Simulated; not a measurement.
## NMR shift of metallic TiPt from a Zeeman field

Wanted: spin susceptibility and spin part of the Knight shift of TiPt, from the response to a Zeeman field.

Calculated with an electronic-structure code; DFT, PBE, plane-wave PAW, default files (PAW set soft_2), collinear spin, scalar-relativistic.

### Step 1. The starting structure

Symmetry: Pm-3m, No. 221, cubic system. Conventional cell: a = 3.192 Å, b = 3.192 Å, c = 3.192 Å, α = 90.00°, β = 90.00°, γ = 90.00°. Nearest to Pt lie 8 Ti at 2.76 Å. Ti has 8 Pt at 2.76 Å nearest. Farther neighbours are not listed.

The cell is an entry of the Crystallography Open Database; it need not be the form that is stable at ambient conditions.

### Step 2. Applying a field to the spins

A field acting on the spins alone polarises the electrons at the Fermi level, and through exchange the cores. The spin density that this leaves at a nucleus gives the contact field (2μ₀/3) μB ρ_s, and its ratio to B is the isotropic contact shift K; the spin-dipolar anisotropy is not included. The field, 200 T, is far above laboratory fields so that the moment stands clear of numerical noise; it splits the spins by 23 meV, against a smearing of 70 meV. The net moment comes from states near the Fermi level, so the mesh must be dense.

input.yaml reads:

```yaml
crystal:
  lattice:
    - [3.192, 0.0, 0.0]
    - [0.0, 3.192, 0.0]
    - [0.0, 0.0, 3.192]
  atoms:
    - { symbol: Pt, position: [0.0, 0.0, 0.0] }
    - { symbol: Ti, position: [0.5, 0.5, 0.5] }
kpoints:
  mp_grid: { grid: [17, 17, 17] }
scf:
  lower_state_search: "off"
  occupations: { method: fermi_dirac, width: 0.07 }
  convergence: { dr2_threshold: 1.0e-10 }
hamiltonian:
  xc: pbe
output:
  efg: { contact_densities: true, quadrupole_moments_barn: { Ti: 0.302 } }
  forces: false
  dos: { de: 0.02 }
  write_density: true
  write_potential: true
  elf: true
  volumetric_format: npy
magnetization:
  spin_polarized: true
  magnetic_field: 200
```

On the command line:

```
dft run input.yaml --threads 4 --pin off --max-ram 8192MiB --backend cpu --events-out ev --progress --plain --runs-dir out
```

Numbers of over 12 decimals in the logs are rounded to 6 here.

What it wrote:

```text
[a pick of lines, long numbers rounded; other set-up, energy and force rows are left out]
Functional definition: PBE
Basis set: ecut = 420 eV, 619 PW (Γ)
Symmetry: 48 space group operations
k-points: 165 of 4913
SCF iter   1: F=—  HF=-15030.093387 eV  |F-HF|=—  |Δ(HF+E_count)|=         —  Δρ=1.79e-1 (↑1.79e-1 ↓1.78e-1)  dr2=7.40e1  dr2_m=5.00e-4  M=0.043 μB ∫|m|=0.043 μB  β_m=1.00  ethr=3.10e-3  ⟨swp⟩=4.1  Hψ=25952  notcnv=0
preconditioner: auto → none  [metal: Δε(μ)=0.003 eV  Ē_g=5.591 eV  σ=0.070 eV  W_gap=0.01  n_scr=6 (ndim 8)  ℏωp=24.4 eV  f_vac=0.000  D(μ)=3.69/eV (n_scr^D=56)  sad-step TF]
SCF iter   2: F=—  HF=-15024.883132 eV  |F-HF|=—  |Δ(HF+E_count)|=    5.21e0  Δρ=4.94e-2 (↑4.94e-2 ↓4.89e-2)  dr2=3.55e0  dr2_m=4.84e-5  M=0.033 μB ∫|m|=0.033 μB  β_m=0.30  ethr=3.10e-3  ⟨swp⟩=3.0  Hψ=17403  notcnv=0
SCF iter   3: F=—  HF=-15022.628311 eV  |F-HF|=—  |Δ(HF+E_count)|=    2.25e0  Δρ=6.85e-2 (↑6.68e-2 ↓6.85e-2)  dr2=1.95e-1  dr2_m=1.33e0  M=2.655 μB ∫|m|=2.655 μB  ethr=3.10e-3  ⟨swp⟩=2.1  Hψ=14690  notcnv=0  defer=46
SCF iter   4: F=—  HF=-15023.995052 eV  |F-HF|=—  |Δ(HF+E_count)|=         —  Δρ=4.15e-2 (↑4.15e-2 ↓3.29e-2)  dr2=2.86e-1  dr2_m=3.43e-1  M=1.240 μB ∫|m|=1.249 μB  β_m=0.30  ethr=6.50e-4  ⟨swp⟩=2.2  Hψ=11195  notcnv=0  defer=116
SCF iter   5: F=—  HF=-15024.094116 eV  |F-HF|=—  |Δ(HF+E_count)|=   9.91e-2  Δρ=2.52e-2 (↑2.52e-2 ↓2.26e-2)  dr2=2.39e-1  dr2_m=1.36e-1  M=1.278 μB ∫|m|=1.287 μB  β_m=0.30  ethr=6.50e-4  ⟨swp⟩=2.5  Hψ=13164  notcnv=0  defer=111
SCF iter   6: F=—  HF=-15024.127780 eV  |F-HF|=—  |Δ(HF+E_count)|=   3.37e-2  Δρ=2.35e-2 (↑2.35e-2 ↓2.20e-2)  dr2=7.70e-2  dr2_m=1.34e-1  M=1.059 μB ∫|m|=1.070 μB  β_m=0.30  ethr=6.50e-4  ⟨swp⟩=2.2  Hψ=10418  notcnv=0  defer=96
SCF iter   7: F=—  HF=-15024.175698 eV  |F-HF|=—  |Δ(HF+E_count)|=   4.79e-2  Δρ=1.68e-2 (↑1.54e-2 ↓1.68e-2)  dr2=2.94e-3  dr2_m=7.55e-2  M=1.003 μB ∫|m|=1.013 μB  β_m=0.30  ethr=2.57e-4  ⟨swp⟩=2.3  Hψ=11007  notcnv=0  defer=42
SCF iter   8: F=—  HF=-15024.203729 eV  |F-HF|=—  |Δ(HF+E_count)|=   2.80e-2  Δρ=1.40e-2 (↑1.40e-2 ↓1.35e-2)  dr2=1.39e-3  dr2_m=5.63e-2  M=0.905 μB ∫|m|=0.916 μB  β_m=0.30  ethr=9.79e-6  ⟨swp⟩=2.0  Hψ=13080  notcnv=0  defer=42
SCF iter   9: F=—  HF=-15024.218995 eV  |F-HF|=—  |Δ(HF+E_count)|=   1.53e-2  Δρ=1.15e-2 (↑1.15e-2 ↓1.14e-2)  dr2=6.09e-4  dr2_m=3.91e-2  M=0.835 μB ∫|m|=0.846 μB  β_m=0.56  ethr=4.64e-6  ⟨swp⟩=2.3  Hψ=10179  notcnv=0  defer=42
SCF iter  10: F=—  HF=-15024.299979 eV  |F-HF|=—  |Δ(HF+E_count)|=   8.10e-2  Δρ=1.84e-2 (↑1.84e-2 ↓1.05e-2)  dr2=3.56e-1  dr2_m=2.03e-2  M=0.519 μB ∫|m|=0.529 μB  β_m=0.14  ethr=2.03e-6  ⟨swp⟩=3.0  Hψ=16069  notcnv=0  defer=42  recentre
SCF iter  11: F=—  HF=-15024.242479 eV  |F-HF|=—  |Δ(HF+E_count)|=   5.75e-2  Δρ=7.98e-3 (↑7.98e-3 ↓7.98e-3)  dr2=2.12e-4  dr2_m=1.89e-2  M=0.672 μB ∫|m|=0.683 μB  β_m=0.30  ethr=2.03e-6  ⟨swp⟩=2.4  Hψ=16352  notcnv=0  defer=35
SCF iter  12: F=—  HF=-15024.263187 eV  |F-HF|=—  |Δ(HF+E_count)|=   2.07e-2  Δρ=4.35e-3 (↑3.71e-3 ↓4.35e-3)  dr2=6.23e-4  dr2_m=4.79e-3  M=0.390 μB ∫|m|=0.404 μB  β_m=0.80  ethr=7.08e-7  ⟨swp⟩=2.2  Hψ=13274  notcnv=0  defer=25
SCF iter  13: F=—  HF=-15024.267699 eV  |F-HF|=—  |Δ(HF+E_count)|=   4.51e-3  Δρ=3.10e-3 (↑2.28e-3 ↓3.10e-3)  dr2=3.65e-4  dr2_m=2.15e-3  M=0.291 μB ∫|m|=0.299 μB  β_m=0.90  ethr=7.08e-7  ⟨swp⟩=2.0  Hψ=12024  notcnv=0  defer=25
SCF iter  14: F=—  HF=-15024.271197 eV  |F-HF|=—  |Δ(HF+E_count)|=   3.50e-3  Δρ=9.61e-4 (↑9.61e-4 ↓6.09e-4)  dr2=6.84e-4  dr2_m=2.58e-5  M=0.117 μB ∫|m|=0.117 μB  β_m=0.76  ethr=7.08e-7  ⟨swp⟩=2.7  Hψ=12842  notcnv=0  defer=25
SCF iter  15: F=—  HF=-15024.271015 eV  |F-HF|=—  |Δ(HF+E_count)|=   1.82e-4  Δρ=3.04e-4 (↑2.50e-4 ↓3.04e-4)  dr2=7.52e-5  dr2_m=6.00e-6  M=0.106 μB ∫|m|=0.106 μB  β_m=0.71  ethr=7.08e-7  ⟨swp⟩=2.0  Hψ=12356  notcnv=0  defer=23
SCF iter  16: F=—  HF=-15024.270998 eV  |F-HF|=—  |Δ(HF+E_count)|=   1.75e-5  Δρ=5.38e-5 (↑4.65e-5 ↓5.38e-5)  dr2=1.30e-6  dr2_m=4.99e-7  M=0.107 μB ∫|m|=0.108 μB  β_m=0.80  ethr=2.51e-7  ⟨swp⟩=2.3  Hψ=10430  notcnv=0  defer=23
SCF iter  17: F=—  HF=-15024.271001 eV  |F-HF|=—  |Δ(HF+E_count)|=   3.03e-6  Δρ=1.09e-5 (↑7.56e-6 ↓1.09e-5)  dr2=3.24e-8  dr2_m=2.07e-8  M=0.109 μB ∫|m|=0.110 μB  β_m=0.90  ethr=4.35e-9  ⟨swp⟩=2.5  Hψ=11606  notcnv=0  defer=23
SCF iter  18: F=—  HF=-15024.271001 eV  |F-HF|=—  |Δ(HF+E_count)|=   6.51e-8  Δρ=9.14e-7 (↑8.90e-7 ↓9.14e-7)  dr2=7.17e-11  dr2_m=2.21e-10  M=0.110 μB ∫|m|=0.111 μB  β_m=0.95  ethr=1.00e-12  ⟨swp⟩=2.4  Hψ=23983  notcnv=0
SCF iter  19: F=—  HF=-15024.271001 eV  |F-HF|=—  |Δ(HF+E_count)|=  8.29e-10  Δρ=4.10e-7 (↑2.81e-7 ↓4.10e-7)  dr2=2.59e-10  dr2_m=4.83e-12  M=0.110 μB ∫|m|=0.111 μB  β_m=0.72  ethr=1.00e-12  ⟨swp⟩=3.0  Hψ=15306  notcnv=0
SCF iter  20: F=-15024.271001 eV  HF=-15024.271001 eV  |F-HF|=7.28e-12  |Δ(HF+E_count)|=  1.82e-11  Δρ=8.76e-8 (↑8.09e-8 ↓8.76e-8)  dr2=4.74e-12  dr2_m=1.22e-12  M=0.110 μB ∫|m|=0.111 μB  ethr=1.00e-12  ⟨swp⟩=1.0  Hψ=15820  notcnv=0
SCF converged after 20 iterations
Magnetization: 0.1103 μB (15.0551 up, 14.9449 down)
Absolute magnetization: 0.1108 μB (∫|ρ↑−ρ↓|, with the PAW one-centre terms)
Per-site moments (μB) at R_I (Å): [(0.015116, 1.140296), (0.075111, 1.140296)]
Free energy (F): -15024.271001 eV
Fermi energy:    18.368433 eV
--- PAW observables at the nuclei: V_zz in 10²¹ V/m², potentials from the cell's mean, atoms counted from 1 ---
  atom   1  Pt V_zz =    +0.000000   η = 0.0000   by run symmetry: forbidden
            electrostatic potential = -16121.138905 V   contact ρ = 12084714.048824 e/Å³   contact ρ_s (e/Å³): all electrons -0.226312, valence -0.174830
  atom   2  Ti V_zz =    -0.000000   η = 0.0000   by run symmetry: forbidden   C_q = -0.0000 MHz
            electrostatic potential = -2537.628220 V   contact ρ = 56787.607756 e/Å³   contact ρ_s (e/Å³): all electrons +0.004095, valence +0.147882
--- Band table (eV; the first three rows and the last of 330) ---
  k-point 0 ↑: bands = ["-80.4309", "-39.3149", "-34.6258", "-34.6258", "-34.6258", "-15.4760", "-15.4760", "-15.4760", "9.7313", "12.7833", "12.7833", "15.3825", "15.3825", "15.3825", "18.9401", "18.9401", "20.5020", "20.5020", "20.5020", "25.7660", "25.7660"]
  k-point 1 ↑: bands = ["-80.4309", "-39.3146", "-34.6273", "-34.6257", "-34.6257", "-15.4815", "-15.4758", "-15.4758", "9.7968", "12.8090", "12.8254", "15.3681", "15.3681", "15.3982", "18.8924", "18.9565", "20.3934", "20.3934", "20.4756", "25.4494", "25.9574"]
  k-point 2 ↑: bands = ["-80.4307", "-39.3137", "-34.6315", "-34.6252", "-34.6252", "-15.4971", "-15.4752", "-15.4752", "9.9902", "12.8846", "12.9483", "15.3273", "15.3273", "15.4442", "18.7537", "18.9990", "20.1130", "20.1130", "20.3994", "24.6561", "26.4849"]
  k-point 164 ↓: bands = ["-80.3962", "-39.1803", "-34.6335", "-34.6335", "-34.6335", "-15.5034", "-15.5034", "-15.5032", "13.6691", "13.6974", "13.6974", "16.3303", "16.3303", "16.3903", "17.1001", "17.1001", "20.5688", "20.5688", "22.3423", "25.9968", "26.3647"]
```

Run time: 8.4 s. Hardware: 4 threads of Arm Neoverse V2, shared host; peak memory 0.51 GiB; 30 s of CPU time.

The moment is 0.110 μB a cell, a spin susceptibility of 154 × 10⁻⁶ emu per mole of atoms. With 7.769 T for 1 e/Å³:

```
site  nucleus  contact shift (ppm)  from valence states  rest (mostly cores)
  Pt    195Pt                -8790                -6790                -2000
  Ti     47Ti                  159                 5740                -5590
```

The split depends on the files: semicore shells that they treat as valence count in the first part.

Spin density in the ac plane at fractional y = 0.000, with atoms of Pt within 0.2 Å of it.

Ten even steps from '_' (-0.02 × 1e-2 e/Å³) to '@' (1.39 × 1e-2 e/Å³):
```
==--++**--..__________..--**++--
@@++..::..______________..::..++
@@**::______________________::**
++--..______________________..--
....________..........________..
__________..............________
__________..............________
__________......::......________
__________..............________
__________..............________
....________..........________..
++--..______________________..--
@@**::______________________::**
@@++..::..______________..::..++
==--++**--..__________..--**++--
--==@@@@++..__________..++@@@@==
```
Columns run along a (3.2 Å), rows up along c (3.2 Å). Atoms in or near the plane, at fractional coordinates: Pt at (0.00, 0.00).

### Step 3. Is the response linear?

The shift is a ratio that holds only while the moment grows in step with the field, so the field is doubled.

Edit input.yaml of step 2 so:

```diff
@@ -19,9 +19,4 @@
   forces: false
-  dos: { de: 0.02 }
-  write_density: true
-  write_potential: true
-  elf: true
-  volumetric_format: npy
 magnetization:
   spin_polarized: true
-  magnetic_field: 200
+  magnetic_field: 400
```

What it wrote:

```text
[a pick of lines, long numbers rounded; other set-up, energy and force rows are left out]
[...]
Basis set: ecut = 420 eV, 619 PW (Γ)
[... 1 set-up line as in the run before ...]
k-points: 165 of 4913
[...]
SCF converged after 21 iterations
Magnetization: 0.2181 μB (15.1090 up, 14.8910 down)
Absolute magnetization: 0.2190 μB (∫|ρ↑−ρ↓|, with the PAW one-centre terms)
Per-site moments (μB) at R_I (Å): [(0.029872, 1.140296), (0.148427, 1.140296)]
Free energy (F): -15024.272905 eV
Fermi energy:    18.366386 eV
[...]
atom   1  Pt V_zz =    -0.000000   η = 0.0000   by run symmetry: forbidden
[...]
atom   2  Ti V_zz =    -0.000000   η = 0.0000   by run symmetry: forbidden   C_q = -0.0000 MHz
[...]
```

Elapsed: 7.4 s, on 4 threads; peak memory 0.5 GiB; 27 s of CPU time.

The moment goes from 0.110 to 0.218 μB, a factor of 1.98, and the shift of Pt from -8790 to -8680 ppm. The response is linear on all sites, to 3 % of the larger of shift and valence part or 3 ppm; the largest move is +116 ppm, on Pt.

### Step 4. Other settings

Each row names what differs in the settings from the first run, the PAW files staying the same unless named (PBE, default files (PAW set soft_2), mesh 17×17×17, fermi dirac smearing of 0.07 eV, cutoff 420 eV, 200 T). Shifts in ppm; times on 4 threads of Arm Neoverse V2, shared host.

```
               run   time  χ_s (10⁻⁶ emu/mol)      Pt    Ti
         first run  8.4 s                 154   -8790   159
        mesh 9×9×9  2.6 s                 263  -22900   -96
            PBEsol    7 s                 138   -5140   189
fermi dirac 0.1 eV  8.6 s                 157   -9030   -95
fermi dirac 0.2 eV  6.3 s                 140   -4720  -414
               LDA  6.7 s                 119   -1200   316
```

### Step 5. Summary of results

| Property | Result |
| --- | --- |
| 195Pt contact shift | -8790 ppm |
| 47Ti contact shift | 159 ppm |
| spin susceptibility | 154 × 10⁻⁶ emu per mole of atoms |

**Reading.** The spin part of the Knight shift is -8790 ppm on Pt and 159 ppm on Ti in the first run. For its size, with shifts under 60 ppm counted as 60, Ti moves most with the settings. Widening the smearing to 0.2 eV changes the shift of Ti by -573 ppm. No row of the table has a finer mesh on this cell, so the value may still hold a sampling error; the coarser mesh 9×9×9 differs by -255 ppm on Ti. Another functional changes the shift of Ti by +30 ppm (PBEsol) and +157 ppm (LDA). Over the rows of this table on the first cell the shift spans -22900 to -1200 ppm on Pt and -414 to 316 ppm on Ti. On Ti the runs differ even in sign. On Ti the cores give a negative part that nearly cancels the valence part, as is usual where d states carry the induced moment. 1 further run of this session (failed, refused or on trial settings) is not shown. The orbital shift is left out; on d- and f-block metals such as Pt and Ti it can be large. Spin-orbit coupling is missing.

[Logs are printed without paths, hosts, clocks, repeated set-up lines and the standing remarks that a program may print on its own settings, such as how far it seeks lower states.]

[Hosts, paths, dates, database ids (printed as entryN), source tags and the programs' standing remarks are cut or masked in the printed files.]
